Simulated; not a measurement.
## Magnetic state of GdGe2Rh2 from several starts

Does GdGe2Rh2 prefer parallel or opposed moments?

Calculated with an electronic-structure code; PBEsol with U = 6 eV on Gd f; plane-wave spin-polarised DFT, collinear, default PAW files, self-consistent single point.

Report form: the programs' logs are mostly left out.

In doubt: couplings from runs with rigid moments are approximate, which bears on exchange couplings and what follows from them.

### Step 1. Starting point

It takes space group I4/mmm (No. 139, tetragonal). Conventional cell: a = 4.121 Å, b = 4.121 Å, c = 10.366 Å, α = 90.00°, β = 90.00°, γ = 90.00°. Nearest to Gd lie 8 Ge at 3.18 Å and 8 Rh at 3.31 Å. Nearest to Ge lie 4 Rh at 2.45 Å and 1 Ge at 2.54 Å and 4 Gd at 3.18 Å. Rh has 4 Ge at 2.45 Å and 4 Rh at 2.91 Å and 4 Gd at 3.31 Å nearest. Farther neighbours are not listed.

### Step 2. Run 1 (ferro +)

The first start has every moment pointing the same way.

The input, input.yaml:

```yaml
crystal:
  lattice:
    - [-2.06055207, 2.06055207, 5.18318019]
    - [2.06055207, -2.06055207, 5.18318019]
    - [2.06055207, 2.06055207, -5.18318019]
  atoms:
    - { symbol: Gd, position: [0.0, 0.0, 0.0], spin: 7.0 }
    - { symbol: Ge, position: [0.62270181, 0.62270181, 0.0] }
    - { symbol: Ge, position: [0.37729819, 0.37729819, 0.0] }
    - { symbol: Rh, position: [0.75, 0.25, 0.5] }
    - { symbol: Rh, position: [0.25, 0.75, 0.5] }
magnetization:
  spin_polarized: true
kpoints:
  mp_grid: { grid: [14, 14, 14] }
hamiltonian:
  xc: pbesol
  hubbard:
    sites: [{ species: Gd, l: f, u_eff: 6.0 }]
    projectors: ortho-atomic
scf:
  occupations: { method: fermi_dirac, width: 0.1 }
  lower_state_search: "off"
checkpoint:
  write: ground.run
  compress: false
  write_wavefunctions: false
  write_every: 100000
```

On the command line:

```bash
dft run input.yaml --threads 4 --pin off --max-ram 8192MiB --backend cpu --events-out ev --progress --plain --runs-dir out
```

It took 58 s on 4 threads of Arm Neoverse V1, shared host; peak memory 1.9 GiB.

Site moment by atom:

| atom | site moment (μB) |
| --- | --- |
| Gd1 | 7.11 |
| Ge2 | -0.01 |
| Ge3 | -0.01 |
| Rh4 | 0.00 |
| Rh5 | 0.00 |

The run ends ferromagnetic, with moments up to 7.11 μB.

### Step 3. Run 2 (antiferro q=(0,0,1/2) +−)

Wavevectors q are in fractions of the reciprocal vectors of the first cell as typed.

Now an order with opposed moments, at the same cutoff and smearing.

The cell is doubled to 10 atoms to hold this order.

input.yaml, the sections that differ from step 2:

```yaml
crystal:
  lattice:
    - [-2.06055207, 2.06055207, 5.18318019]
    - [2.06055207, -2.06055207, 5.18318019]
    - [4.12110414, 4.12110414, -10.36636038]
  atoms:
    - { symbol: Gd, position: [0.0, 0.0, 0.0], spin: 7.0 }
    - { symbol: Gd, position: [0.0, 0.0, 0.5], spin: -7.0 }
    - { symbol: Ge, position: [0.62270181, 0.62270181, 0.0] }
    - { symbol: Ge, position: [0.62270181, 0.62270181, 0.5] }
    - { symbol: Ge, position: [0.37729819, 0.37729819, 0.0] }
    - { symbol: Ge, position: [0.37729819, 0.37729819, 0.5] }
    - { symbol: Rh, position: [0.75, 0.25, 0.25] }
    - { symbol: Rh, position: [0.75, 0.25, 0.75] }
    - { symbol: Rh, position: [0.25, 0.75, 0.25] }
    - { symbol: Rh, position: [0.25, 0.75, 0.75] }
kpoints:
  mp_grid: { grid: [14, 14, 7] }
# magnetization, hamiltonian, scf, checkpoint: as in step 2
```

Elapsed: 2.1 min, on 4 threads; peak memory 5.5 GiB.

Site moment by atom:

| atom | site moment (μB) |
| --- | --- |
| Gd1 | 7.12 |
| Gd2 | -7.12 |
| Ge3 | 0.00 |
| Ge4 | 0.00 |
| Ge5 | 0.00 |
| Ge6 | 0.00 |
| Rh7 | 0.00 |
| Rh8 | 0.00 |
| Rh9 | 0.00 |
| Rh10 | 0.00 |

The run ends antiferromagnetic, with moments up to 7.12 μB, 0.898 meV an atom below the first run in free energy.

### Step 4. Order 3, typed as antiferro q=(1/2,1/2,1/2) +−

The density is converged from the given moments; the state reached depends on that start.

This order needs a doubled cell of 10 atoms.

This run holds the same structure in another cell (a 5.946 → 11.892 Å, b 5.946 → 10.366 Å, c 11.892 → 4.121 Å, α 139.4 → 90.0°, β 139.4 → 69.7°, γ 58.7 → 29.3°).

input.yaml, the sections that differ from step 3:

```yaml
crystal:
  lattice:
    - [-4.12110414, 4.12110414, 10.36636038]
    - [0.0, 0.0, 10.36636038]
    - [0.0, 4.12110414, 0.0]
  atoms:
    - { symbol: Gd, position: [0.0, 0.0, 0.0], spin: 7.0 }
    - { symbol: Gd, position: [0.5, 0.0, 0.0], spin: -7.0 }
    - { symbol: Ge, position: [0.0, 0.62270181, 0.0] }
    - { symbol: Ge, position: [0.5, 0.62270181, 0.0] }
    - { symbol: Ge, position: [0.0, 0.37729819, 0.0] }
    - { symbol: Ge, position: [0.5, 0.37729819, 0.0] }
    - { symbol: Rh, position: [0.0, 0.25, 0.5] }
    - { symbol: Rh, position: [0.5, 0.25, 0.5] }
    - { symbol: Rh, position: [0.5, 0.75, 0.5] }
    - { symbol: Rh, position: [0.0, 0.75, 0.5] }
kpoints:
  mp_grid: { grid: [7, 14, 14] }
# magnetization, hamiltonian, scf, checkpoint: as in step 3
```

Wall time 85 s (4 threads); peak memory 3.7 GiB; 5.6 min of CPU time.

Site moment by atom:

| atom | site moment (μB) |
| --- | --- |
| Gd1 | 7.13 |
| Gd2 | -7.13 |
| Ge3 | 0.00 |
| Ge4 | 0.00 |
| Ge5 | 0.00 |
| Ge6 | 0.00 |
| Rh7 | 0.00 |
| Rh8 | 0.00 |
| Rh9 | 0.00 |
| Rh10 | 0.00 |

The run ends antiferromagnetic, with moments up to 7.13 μB, 1.79 meV an atom below the first run in free energy.

### Step 5. Run 4 (antiferro q=(0,1/2,0) +−)

A self-consistent run from these starting moments shows which magnetic state they lead to.

This order needs a doubled cell of 10 atoms.

This run holds the same structure in another cell (a 11.892 → 5.946 Å, b 10.366 → 11.892 Å, c 4.121 → 5.946 Å, α 90.0 → 139.4°, β 69.7 → 139.4°, γ 29.3 → 58.7°).

input.yaml, the sections that differ from step 4:

```yaml
crystal:
  lattice:
    - [-2.06055207, 2.06055207, 5.18318019]
    - [4.12110414, -4.12110414, 10.36636038]
    - [2.06055207, 2.06055207, -5.18318019]
  atoms:
    - { symbol: Gd, position: [0.0, 0.0, 0.0], spin: 7.0 }
    - { symbol: Gd, position: [0.0, 0.5, 0.0], spin: -7.0 }
    - { symbol: Ge, position: [0.62270181, 0.311350905, 0.0] }
    - { symbol: Ge, position: [0.62270181, 0.811350905, 0.0] }
    - { symbol: Ge, position: [0.37729819, 0.188649095, 0.0] }
    - { symbol: Ge, position: [0.37729819, 0.688649095, 0.0] }
    - { symbol: Rh, position: [0.75, 0.125, 0.5] }
    - { symbol: Rh, position: [0.75, 0.625, 0.5] }
    - { symbol: Rh, position: [0.25, 0.375, 0.5] }
    - { symbol: Rh, position: [0.25, 0.875, 0.5] }
kpoints:
  mp_grid: { grid: [14, 7, 14] }
# magnetization, hamiltonian, scf, checkpoint: as in step 4
```

Wall time 3.6 min (4 threads); peak memory 7.4 GiB.

The run ends antiferromagnetic, with moments up to 7.10 μB, 0.244 meV an atom above the first run in free energy.

### Step 6. The states side by side

Lowest of the starts tried; no proof of the ground state. Ranking, by row:

| typed order | final state | order kept | energy over the lowest (meV an atom) | energy (meV a magnetic atom) | largest moment (μB) | net moment (μB a cell) | atoms |
| --- | --- | --- | --- | --- | --- | --- | --- |
| antiferro q=(1/2,1/2,1/2) +- | antiferromagnetic | yes | 0 | 0 | 7.133 | 0 | 10 |
| antiferro q=(0,0,1/2) +- | antiferromagnetic | yes | 0.892 | 4.462 | 7.121 | 0 | 10 |
| ferro + | ferromagnetic | yes | 1.791 | 8.953 | 7.11 | 7.246 | 5 |
| antiferro q=(0,1/2,0) +- | antiferromagnetic | yes | 2.034 | 10.17 | 7.103 | 0 | 10 |

### Step 7. Do the couplings give these energies?

Couplings from a run on the lowest state (rigid moments), the nearest shells, then any above a tenth of the largest J:

| pair | distance (Å) | mean J (meV) | range within the shell (meV) |
| --- | --- | --- | --- |
| Gd–Gd | 4.12 | 0.0147 | 0 |
| Gd–Gd | 5.83 | 0.499 | 0 |
| Gd–Gd | 5.95 | -0.414 | 0 |
| Gd–Gd | 8.24 | 0.123 | 0 |
| Gd–Gd | 8.33 | -0.0239 | 0 |
| Gd–Gd | 9.22 | 0.00405 | 0 |
| Gd–Gd | 10.16 | 0.00151 | 0 |
| Gd–Gd | 10.37 | 0.0102 | 0 |

With E = −Σ J e·e over ordered pairs, summed pair by pair out to 11.72 Å, the orders cost (meV a magnetic atom):

| typed order | self-consistent | from the couplings |
| --- | --- | --- |
| antiferro q=(1/2,1/2,1/2) +- | 0.0 | 0.0 |
| antiferro q=(0,0,1/2) +- | 4.5 | 3.5 |
| ferro + | 9.0 | 7.0 |
| antiferro q=(0,1/2,0) +- | 10.2 | 7.5 |

### Step 8. Results

```json
{
  "lowest state found": "antiferromagnetic (typed antiferro q=(1/2,1/2,1/2) +−)",
  "largest site moment in that state": "7.13 μB",
  "net moment a cell in that state": "0 μB",
  "next state": "antiferromagnetic, 4.46 meV a magnetic atom higher"
}
```

Of the runs that finished, the antiferromagnetic state from the start «antiferro q=(1/2,1/2,1/2) +−» lies lowest, with moments up to 7.13 μB, 4.5 meV a magnetic atom below the next, another antiferromagnetic state. The moments on Gd change by no more than 1 % between the orders, so they keep their size. The couplings rank the orders as the self-consistent runs do; the largest miss is 2.65 meV, on an order at 10.2 meV. These are free energies at a smearing of 0.1 eV; extrapolated to zero width the step to the next state is 5.27 meV a magnetic atom.

Caveats: Only free energies at a smearing of 0.1 eV are compared; with states at the Fermi level the differences shift at zero width. Only 4 distinct end states were reached, which is no proof of the ground state: further patterns and wavevectors are not in the ranking. The cell is a computed entry of a database, at its computed volume; whether it is the phase that this substance takes at low temperature was not checked, so the results belong to this structure alone. The program's own search for lower states was off in the run that this rests on. The 4f shell is half filled, so it carries no orbital moment to first order.

[Logs and program files are shortened in this print: banners, set-up blocks, solver, clock and traceback lines can be left out without a mark of their own.]

[Logs are printed without paths, hosts, clocks, repeated set-up lines and the standing remarks that a program may print on its own settings, such as how far it seeks lower states.]

[Hosts, paths, dates, database ids (printed as entryN), source tags and the programs' standing remarks are cut or masked in the printed files.]

[Where a cell is said to come from a database of computed structures, the database is the Materials Project.]
